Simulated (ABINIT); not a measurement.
## KBr (Pm-3m): G0W0 in ABINIT against the wavefunction cutoff in GW

Aim: move the wavefunction cutoff in GW of a G0W0 run on KBr (Pm-3m) over a wide range.

Program: ABINIT 10.8.3. Level of theory: LDA and many-body steps on it, plane waves. Results are calculated unless marked as measured.

Most raw output is cut from this account.

**1. Set-up**

Symmetry: Pm-3m, No. 221, cubic system. Conventional cell: a = 4.043 Å, b = 4.043 Å, c = 4.043 Å, α = 90.00°, β = 90.00°, γ = 90.00°. Nearest to K lie 8 Br at 3.50 Å. Nearest to Br lie 8 K at 3.50 Å. Farther neighbours and most contacts between anions are not listed.

The cell and positions are those that the Materials Project relaxed with its own functionals (PBE, PBE+U or r2SCAN), kept fixed. This is not the form that KBr usually takes at ambient conditions.

**2. Screening, 2×2×2 mesh, 35 bands, screening to 106.1 eV**

This step: ABINIT 10.8.3; RPA screening on LDA, plane waves, norm-conserving pseudopotentials.

The RPA dielectric matrix is built and inverted for each q.

run.abi

```
acell 3*1.0 Angstrom
rprim 
  4.043499000000 0.000000000000 0.000000000000
  0.000000000000 4.043499000000 0.000000000000
  0.000000000000 0.000000000000 4.043499000000
ntypat 2
znucl 19 35
natom 2
typat 1 2
xred 
  0.000000000000 0.000000000000 0.000000000000
  0.500000000000 0.500000000000 0.500000000000
pp_dirpath "pseudos"
pseudos "K.upf, Br.upf"
ecut 32
ngkpt 2 2 2
nshiftk 1
shiftk 0 0 0
kptopt 1
chksymbreak 0
istwfk *1
occopt 1
irdwfk 1
optdriver 3
nband 35
ecuteps 3.9
inclvkb 2
awtr 1
symchi 1
ecutwfn 9.6
indata_prefix "in"
outdata_prefix "out"
tmpdata_prefix "tmp"
```

Run with:

```console
$ OMP_NUM_THREADS=1 mpirun -n 4 abinit run.abi > log
```

Wall time 1.9 s (4 MPI ranks of Arm Neoverse V2, shared host); peak memory 0.07 GiB.

Numbers from this step:

| Property | Result |
| --- | --- |
| ε∞ with local fields, on this mesh, along the program's q direction | 3.768 |
| the same without local fields | 4.433 |
| plasma frequency | 18.25 eV |
| plane waves in the screening matrix | 171 |

Local fields lower ε∞ by 15 %. On a Γ-centred mesh this coarse the value itself is usually too large, while a short band sum pulls it down.

**3. 9.6 Ha**

This step: G0W0 on LDA, plane waves, norm-conserving pseudopotentials.

Changes to run.abi since step 2:

```diff
@@ -23,8 +23,17 @@
 irdwfk 1
-optdriver 3
+optdriver 4
 nband 35
+gwcalctyp 0
+ecutsigx 9.6
+symsigma 1
+nkptgw 2
+kptgw 
+  0.5000000000 0.5000000000 0.0000000000
+  0.0000000000 0.0000000000 0.0000000000
+bdgw 
+  6 10
+  6 11
 ecuteps 3.9
-inclvkb 2
-awtr 1
-symchi 1
+irdscr 1
+ppmodel 1
 ecutwfn 9.6
```

It took 2.4 s on 4 MPI ranks; peak memory 0.08 GiB.

Numbers from this step:

| Quantity | Value |
| --- | --- |
| G0W0 gap on the points computed | 5.709 eV |
| starting gap on the mesh | 3.473 eV |
| k of the valence top | 0.5, 0.5, 0 |
| k of the conduction bottom | 0, 0, 0 |
| Z at the valence top | 0.812 |
| Z at the conduction bottom | 0.849 |
| least direct G0W0 gap on the computed points | 6.011 eV |

**4. Screening, 2×2×2 mesh, 35 bands, screening to 106.1 eV**

This step: RPA screening on LDA, plane waves, norm-conserving pseudopotentials.

Changes to run.abi since step 3:

```diff
@@ -23,18 +23,9 @@
 irdwfk 1
-optdriver 4
+optdriver 3
 nband 35
-gwcalctyp 0
-ecutsigx 9.6
-symsigma 1
-nkptgw 2
-kptgw 
-  0.5000000000 0.5000000000 0.0000000000
-  0.0000000000 0.0000000000 0.0000000000
-bdgw 
-  6 10
-  6 11
 ecuteps 3.9
-irdscr 1
-ppmodel 1
-ecutwfn 9.6
+inclvkb 2
+awtr 1
+symchi 1
+ecutwfn 16
 indata_prefix "in"
```

Elapsed: 2.1 s, on 4 MPI ranks; peak memory 0.08 GiB.

Numbers from this step:

- ε∞ with local fields, on this mesh, along the program's q direction: 3.760
- the same without local fields: 4.418
- plasma frequency: 18.27 eV
- plane waves in the screening matrix: 171

**5. 16 Ha**

The self-energy is evaluated for the states that the input lists, and the levels follow from it, in one-shot runs by the linearised quasiparticle equation.

This step: G0W0 on LDA, plane waves, norm-conserving pseudopotentials.

Changes to run.abi since step 4:

```diff
@@ -23,8 +23,17 @@
 irdwfk 1
-optdriver 3
+optdriver 4
 nband 35
+gwcalctyp 0
+ecutsigx 16
+symsigma 1
+nkptgw 2
+kptgw 
+  0.5000000000 0.5000000000 0.0000000000
+  0.0000000000 0.0000000000 0.0000000000
+bdgw 
+  6 10
+  6 11
 ecuteps 3.9
-inclvkb 2
-awtr 1
-symchi 1
+irdscr 1
+ppmodel 1
 ecutwfn 16
```

Run time: 2.5 s. Hardware: 4 MPI ranks; peak memory 0.09 GiB.

This step gave:

* G0W0 gap on the points computed: 5.701 eV
* starting gap on the mesh: 3.473 eV
* k of the valence top: 0.5, 0.5, 0
* k of the conduction bottom: 0, 0, 0
* Z at the valence top: 0.811
* Z at the conduction bottom: 0.848
* least direct G0W0 gap on the computed points: 6.005 eV

The gap on the mesh goes from 3.47 eV to 5.70 eV, a correction of +2.23 eV.

**6. Screening, 2×2×2 mesh, 35 bands, screening to 106.1 eV**

This step: RPA screening on LDA, plane waves, norm-conserving pseudopotentials.

Changes to run.abi since step 5:

```diff
@@ -23,18 +23,9 @@
 irdwfk 1
-optdriver 4
+optdriver 3
 nband 35
-gwcalctyp 0
-ecutsigx 16
-symsigma 1
-nkptgw 2
-kptgw 
-  0.5000000000 0.5000000000 0.0000000000
-  0.0000000000 0.0000000000 0.0000000000
-bdgw 
-  6 10
-  6 11
 ecuteps 3.9
-irdscr 1
-ppmodel 1
-ecutwfn 16
+inclvkb 2
+awtr 1
+symchi 1
+ecutwfn 24
 indata_prefix "in"
```

Wall time 2.3 s (4 MPI ranks); peak memory 0.09 GiB; 8.7 s of CPU time.

This step gave:

| Quantity | Value |
| --- | --- |
| ε∞ with local fields, on this mesh, along the program's q direction | 3.756 |
| the same without local fields | 4.412 |
| plasma frequency | 18.27 eV |
| plane waves in the screening matrix | 171 |

**7. 24 Ha**

This step: G0W0 on LDA, plane waves, norm-conserving pseudopotentials.

Changes to run.abi since step 6:

```diff
@@ -23,8 +23,17 @@
 irdwfk 1
-optdriver 3
+optdriver 4
 nband 35
+gwcalctyp 0
+ecutsigx 24
+symsigma 1
+nkptgw 2
+kptgw 
+  0.5000000000 0.5000000000 0.0000000000
+  0.0000000000 0.0000000000 0.0000000000
+bdgw 
+  6 10
+  6 11
 ecuteps 3.9
-inclvkb 2
-awtr 1
-symchi 1
+irdscr 1
+ppmodel 1
 ecutwfn 24
```

It took 2.6 s on 4 MPI ranks; peak memory 0.11 GiB.

Numbers from this step:

| Item | Value |
| --- | --- |
| G0W0 gap on the points computed | 5.7 eV |
| starting gap on the mesh | 3.473 eV |
| k of the valence top | 0.5, 0.5, 0 |
| k of the conduction bottom | 0, 0, 0 |
| least direct G0W0 gap on the computed points | 6.004 eV |

Against the run before, the gap moves by −0.001 eV.

**8. Screening, 2×2×2 mesh, 35 bands, screening to 106.1 eV**

This step: RPA screening on LDA, plane waves, norm-conserving pseudopotentials.

Changes to run.abi since step 7:

```diff
@@ -23,18 +23,8 @@
 irdwfk 1
-optdriver 4
+optdriver 3
 nband 35
-gwcalctyp 0
-ecutsigx 24
-symsigma 1
-nkptgw 2
-kptgw 
-  0.5000000000 0.5000000000 0.0000000000
-  0.0000000000 0.0000000000 0.0000000000
-bdgw 
-  6 10
-  6 11
 ecuteps 3.9
-irdscr 1
-ppmodel 1
-ecutwfn 24
+inclvkb 2
+awtr 1
+symchi 1
 indata_prefix "in"
```

The job ended after 2.5 s (4 MPI ranks; peak memory 0.11 GiB; 9.4 s of CPU time).

Numbers from this step:

```yaml
eps_infinity_with_local_fields_on_this_mesh_along_the_program_s_q_direction: 3.756
the_same_without_local_fields: 4.412
plasma_frequency: 18.27 eV
plane_waves_in_the_screening_matrix: 171
```

**9. 32 Ha**

This step: G0W0 on LDA, plane waves, norm-conserving pseudopotentials.

Changes to run.abi since step 8:

```diff
@@ -23,8 +23,17 @@
 irdwfk 1
-optdriver 3
+optdriver 4
 nband 35
+gwcalctyp 0
+ecutsigx 32
+symsigma 1
+nkptgw 2
+kptgw 
+  0.5000000000 0.5000000000 0.0000000000
+  0.0000000000 0.0000000000 0.0000000000
+bdgw 
+  6 10
+  6 11
 ecuteps 3.9
-inclvkb 2
-awtr 1
-symchi 1
+irdscr 1
+ppmodel 1
 indata_prefix "in"
```

Run time: 2.7 s. Hardware: 4 MPI ranks; peak memory 0.13 GiB.

Numbers from this step:

```yaml
g0w0_gap_on_the_points_computed: 5.699 eV
starting_gap_on_the_mesh: 3.473 eV
k_of_the_valence_top: 0.5, 0.5, 0
k_of_the_conduction_bottom: 0, 0, 0
least_direct_g0w0_gap_on_the_computed_points: 6.003 eV
```

Against the run before, the gap moves by −0.001 eV.

**10. The runs together**

Times are wall times on 4 MPI ranks of Arm Neoverse V2, shared host, good to a factor of about two. A run's time includes the screening step that it read.

| run | mesh | bands | screening cutoff (eV) | DFT gap (eV) | gap on the mesh (eV) | direct (eV) | ε∞ used | time |
| --- | --- | --- | --- | --- | --- | --- | --- | --- |
| 9.6 Ha | 2×2×2 | 35 | 106.1 | 3.473 | 5.709 | 6.011 | 3.77 | 4.3 s |
| 16 Ha | 2×2×2 | 35 | 106.1 | 3.473 | 5.701 | 6.005 | 3.76 | 4.7 s |
| 24 Ha | 2×2×2 | 35 | 106.1 | 3.473 | 5.700 | 6.004 | 3.76 | 4.9 s |
| 32 Ha | 2×2×2 | 35 | 106.1 | 3.473 | 5.699 | 6.003 | 3.76 | 5.2 s |

**11. Summary of results**

```yaml
9p6_ha: 5.709 eV
16_ha: 5.701 eV
24_ha: 5.700 eV
32_ha: 5.699 eV
known_limits: not at the basis limit; no spin-orbit coupling; coarse k mesh
```

**Reading.** The setting moved: wavefunction cutoff in GW. From 9.6 Ha to 32 Ha the gap moves by −0.01 eV. It holds to 0.03 eV from 9.6 Ha on. Bands and screening cutoff are coupled, so a series along one setting does not show full convergence. The exchange cutoff follows the wavefunction cutoff here. Bands and cutoff are finite, so the gap is not at the basis limit. The miss can reach some tenths of an eV and take either sign; the mesh is an error of its own. In the G0W0 runs levels were corrected at 2 k points alone, so a gap called «on the mesh» is the least over those, and an edge elsewhere would be missed. The 2×2×2 mesh is coarse for this cell, which bears on the long-range parts of exchange and screening. The many-body steps are scalar-relativistic: spin-orbit coupling is not in them.

[Paths, hosts, dates, memory and timing lines, banners, echoed tables and standing remarks are left out of the program output.]

[Logs are printed without paths, hosts, clocks, repeated set-up lines and the standing remarks that a program may print on its own settings, such as how far it seeks lower states.]

[Runs of the session that timed out or met a known fault of the program may be left out.]

[Hosts, paths, dates, database ids (printed as entryN), source tags and the programs' standing remarks are cut or masked in the printed files.]

[G0W0 gaps are taken among the corrected bands and points alone; a level outside them can change the order at an edge.]

[Where the unnamed code stands beside ABINIT at settings called matched, ABINIT's density can come from a denser mesh and the files from another edition; pairs whose starting gaps differed by over 0.03 eV were left out, so agreement reads better than it is.]
